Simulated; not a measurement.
**Magnetic state of FeNi3 (Awaruite) from several starts**

A self-consistent run ends on one state, which hangs on the start. Several orders of FeNi3 (Awaruite) are therefore started and their energies compared.

Calculated with an electronic-structure code; PBEsol; plane-wave spin-polarised DFT, collinear, default PAW files, self-consistent single point.

Report form: the programs' logs are mostly left out.

## 1. The starting structure

It takes space group Pm-3m (No. 221, cubic). The conventional cell has a = 3.545 Å, b = 3.545 Å, c = 3.545 Å, α = 90.00°, β = 90.00°, γ = 90.00°. Nearest to Fe lie 12 Ni at 2.51 Å. Nearest to Ni lie 4 Fe at 2.51 Å and 8 Ni at 2.51 Å. Farther neighbours are not listed.

## 2. Run 1 (ferro ++++)

The first start has every moment pointing the same way.

input.yaml

```yaml
crystal:
  lattice:
    - [3.545, 0.0, 0.0]
    - [0.0, 3.545, 0.0]
    - [0.0, 0.0, 3.545]
  atoms:
    - { symbol: Fe, position: [0.0, 0.0, 0.0], spin: 2.8 }
    - { symbol: Ni, position: [0.0, 0.5, 0.5], spin: 1.0 }
    - { symbol: Ni, position: [0.5, 0.0, 0.5], spin: 1.0 }
    - { symbol: Ni, position: [0.5, 0.5, 0.0], spin: 1.0 }
magnetization:
  spin_polarized: true
kpoints:
  mp_grid: { grid: [10, 10, 10] }
hamiltonian:
  xc: pbesol
scf:
  occupations: { method: fermi_dirac, width: 0.1 }
  lower_state_search: "off"
checkpoint:
  write: ground.run
  compress: false
  write_wavefunctions: false
  write_every: 100000
```

Command:

```
> dft run input.yaml --threads 4 --pin off --max-ram 8192MiB --backend cpu --events-out ev --progress --plain --runs-dir out
```

Elapsed: 4.9 s, on 4 threads of Arm Neoverse V1, shared host; peak memory 0.45 GiB.

Site moment by atom:

| atom | site moment (μB) |
| --- | --- |
| Fe1 | 2.89 |
| Ni2 | 0.68 |
| Ni3 | 0.68 |
| Ni4 | 0.68 |

The run ends ferromagnetic, with moments up to 2.89 μB.

## 3. Run 2 (ferri +−−−)

Now an order with opposed moments, at the same cutoff and smearing.

input.yaml, the sections that differ from step 2:

```yaml
crystal:
  lattice:
    - [3.545, 0.0, 0.0]
    - [0.0, 3.545, 0.0]
    - [0.0, 0.0, 3.545]
  atoms:
    - { symbol: Fe, position: [0.0, 0.0, 0.0], spin: 2.8 }
    - { symbol: Ni, position: [0.0, 0.5, 0.5], spin: -1.0 }
    - { symbol: Ni, position: [0.5, 0.0, 0.5], spin: -1.0 }
    - { symbol: Ni, position: [0.5, 0.5, 0.0], spin: -1.0 }
# magnetization, kpoints, hamiltonian, scf, checkpoint: as in step 2
```

Wall time 5.5 s (4 threads); peak memory 0.45 GiB; 21 s of CPU time.

Site moment by atom:

| atom | site moment (μB) |
| --- | --- |
| Fe1 | 2.89 |
| Ni2 | 0.68 |
| Ni3 | 0.68 |
| Ni4 | 0.68 |

The run ends ferromagnetic, with moments up to 2.89 μB; some typed moments turned over.

## 4. Start 3: antiferro q=(0,0,1/2) +−+−−+−+

Wavevectors q are in fractions of the reciprocal vectors of the first cell as typed.

This order needs a doubled cell of 8 atoms.

input.yaml, the sections that differ from step 3:

```yaml
crystal:
  lattice:
    - [3.545, 0.0, 0.0]
    - [0.0, 3.545, 0.0]
    - [0.0, 0.0, 7.09]
  atoms:
    - { symbol: Fe, position: [0.0, 0.0, 0.0], spin: 2.8 }
    - { symbol: Fe, position: [0.0, 0.0, 0.5], spin: -2.8 }
    - { symbol: Ni, position: [0.0, 0.5, 0.25], spin: 1.0 }
    - { symbol: Ni, position: [0.0, 0.5, 0.75], spin: -1.0 }
    - { symbol: Ni, position: [0.5, 0.0, 0.25], spin: -1.0 }
    - { symbol: Ni, position: [0.5, 0.0, 0.75], spin: 1.0 }
    - { symbol: Ni, position: [0.5, 0.5, 0.0], spin: -1.0 }
    - { symbol: Ni, position: [0.5, 0.5, 0.5], spin: 1.0 }
kpoints:
  mp_grid: { grid: [10, 10, 5] }
# magnetization, hamiltonian, scf, checkpoint: as in step 3
```

Elapsed: 32 s, on 4 threads; peak memory 0.86 GiB; 2.1 min of CPU time.

Site moment by atom:

| atom | site moment (μB) |
| --- | --- |
| Fe1 | 2.91 |
| Fe2 | -2.91 |
| Ni3 | 0.00 |
| Ni4 | 0.00 |
| Ni5 | 0.00 |
| Ni6 | 0.00 |
| Ni7 | 0.37 |
| Ni8 | -0.37 |

The run ends antiferromagnetic, with moments up to 2.91 μB; some typed moments turned over, 50.0 meV an atom above the first run in free energy.

## 5. Run 4 (antiferro q=(0,0,1/2) +−+−−++−)

A self-consistent run from these starting moments shows which magnetic state they lead to.

The cell is doubled to 8 atoms to hold this order.

input.yaml, as its differences from that of step 4:

```diff
@@ -12,4 +12,4 @@
     - { symbol: Ni, position: [0.5, 0.0, 0.75], spin: 1.0 }
-    - { symbol: Ni, position: [0.5, 0.5, 0.0], spin: -1.0 }
-    - { symbol: Ni, position: [0.5, 0.5, 0.5], spin: 1.0 }
+    - { symbol: Ni, position: [0.5, 0.5, 0.0], spin: 1.0 }
+    - { symbol: Ni, position: [0.5, 0.5, 0.5], spin: -1.0 }
 magnetization:
```

It took 28 s on 4 threads; peak memory 0.86 GiB; 1.8 min of CPU time.

The run ends antiferromagnetic, with moments up to 2.91 μB; some typed moments fell under 0.15 μB, 50.0 meV an atom above the first run in free energy.

## 6. Start 5: antiferro q=(0,1/2,1/2) +−+−+−+−

The density is converged from the given moments; the state reached depends on that start.

The cell is doubled to 8 atoms to hold this order.

This run holds the same structure in another cell (b 3.545 → 7.090 Å, c 7.090 → 5.013 Å, α 90.0 → 45.0°).

input.yaml, the sections that differ from step 5:

```yaml
crystal:
  lattice:
    - [3.545, 0.0, 0.0]
    - [0.0, 7.09, 0.0]
    - [0.0, 3.545, 3.545]
  atoms:
    - { symbol: Fe, position: [0.0, 0.0, 0.0], spin: 2.8 }
    - { symbol: Fe, position: [0.0, 0.5, 0.0], spin: -2.8 }
    - { symbol: Ni, position: [0.0, 0.0, 0.5], spin: 1.0 }
    - { symbol: Ni, position: [0.0, 0.5, 0.5], spin: -1.0 }
    - { symbol: Ni, position: [0.5, 0.75, 0.5], spin: 1.0 }
    - { symbol: Ni, position: [0.5, 0.25, 0.5], spin: -1.0 }
    - { symbol: Ni, position: [0.5, 0.25, 0.0], spin: 1.0 }
    - { symbol: Ni, position: [0.5, 0.75, 0.0], spin: -1.0 }
kpoints:
  mp_grid: { grid: [10, 5, 10] }
# magnetization, hamiltonian, scf, checkpoint: as in step 5
```

Wall time 45 s (4 threads); peak memory 1.2 GiB.

The run ends antiferromagnetic, with moments up to 2.89 μB; some typed moments fell under 0.15 μB, 56.4 meV an atom above the first run in free energy.

## 7. Start 6: antiferro q=(0,0,1/2) +−+−+−+−

This order needs a doubled cell of 8 atoms.

input.yaml, the sections that differ from step 6:

```yaml
crystal:
  lattice:
    - [3.545, 0.0, 0.0]
    - [0.0, 3.545, 0.0]
    - [0.0, 0.0, 7.09]
  atoms:
    - { symbol: Fe, position: [0.0, 0.0, 0.0], spin: 2.8 }
    - { symbol: Fe, position: [0.0, 0.0, 0.5], spin: -2.8 }
    - { symbol: Ni, position: [0.0, 0.5, 0.25], spin: 1.0 }
    - { symbol: Ni, position: [0.0, 0.5, 0.75], spin: -1.0 }
    - { symbol: Ni, position: [0.5, 0.0, 0.25], spin: 1.0 }
    - { symbol: Ni, position: [0.5, 0.0, 0.75], spin: -1.0 }
    - { symbol: Ni, position: [0.5, 0.5, 0.0], spin: 1.0 }
    - { symbol: Ni, position: [0.5, 0.5, 0.5], spin: -1.0 }
kpoints:
  mp_grid: { grid: [10, 10, 5] }
# magnetization, hamiltonian, scf, checkpoint: as in step 6
```

Run time: 30 s. Hardware: 4 threads; peak memory 0.86 GiB.

The run ends antiferromagnetic, with moments up to 2.91 μB; some typed moments fell under 0.15 μB, 50.0 meV an atom above the first run in free energy.

## 8. The states side by side

Lowest of the starts tried; no proof of the ground state; «order kept» is no where a typed moment turned over or fell under 0.15 μB. Ranking, by row:

| typed order | final state | order kept | energy over the lowest (meV an atom) | energy (meV a magnetic atom) | largest moment (μB) | net moment (μB a cell) | atoms |
| --- | --- | --- | --- | --- | --- | --- | --- |
| ferro ++++ | ferromagnetic | yes | 0 | 0 | 2.887 | 4.792 | 4 |
| ferri +--- | ferromagnetic | no | 0 | 0 | 2.887 | 4.792 | 4 |
| antiferro q=(0,0,1/2) +-+--++- | antiferromagnetic | no | 50.01 | 50.01 | 2.914 | 0 | 8 |
| antiferro q=(0,0,1/2) +-+-+-+- | antiferromagnetic | no | 50.01 | 50.01 | 2.914 | 0 | 8 |
| antiferro q=(0,0,1/2) +-+--+-+ | antiferromagnetic | no | 50.01 | 50.01 | 2.914 | 0 | 8 |
| antiferro q=(0,1/2,1/2) +-+-+-+- | antiferromagnetic | no | 56.4 | 56.4 | 2.893 | 0 | 8 |

## 9. Summary of results

```
lowest state found                : ferromagnetic (typed ferro ++++)
largest site moment in that state : 2.89 μB
net moment a cell in that state   : 4.79 μB
next state                        : antiferromagnetic, 50.0 meV a magnetic atom higher
```

**Reading.** Of the runs that finished, the ferromagnetic state from the start «ferro ++++» lies lowest, with moments up to 2.89 μB, 50 meV a magnetic atom below the next, an antiferromagnetic state. 5 of 6 starts lost or turned typed moments, so their energies belong to the state reached, not the one typed.

To bear in mind: Only free energies at a smearing of 0.1 eV are compared; with states at the Fermi level the differences shift at zero width. Only 3 distinct collinear end states were compared; further patterns, canted and longer-period orders are not in the ranking. The cell is a database entry; whether it is the phase that this substance takes at low temperature was not checked, so the results belong to this structure alone. The program's own search for lower states was off in the run that this rests on.

[Logs and program files are shortened in this print: banners, set-up blocks, solver, clock and traceback lines can be left out without a mark of their own.]

[Logs are printed without paths, hosts, clocks, repeated set-up lines and the standing remarks that a program may print on its own settings, such as how far it seeks lower states.]

[Hosts, paths, dates, database ids (printed as entryN), source tags and the programs' standing remarks are cut or masked in the printed files.]

[Where a cell is said to come from a database of computed structures, the database is the Materials Project.]
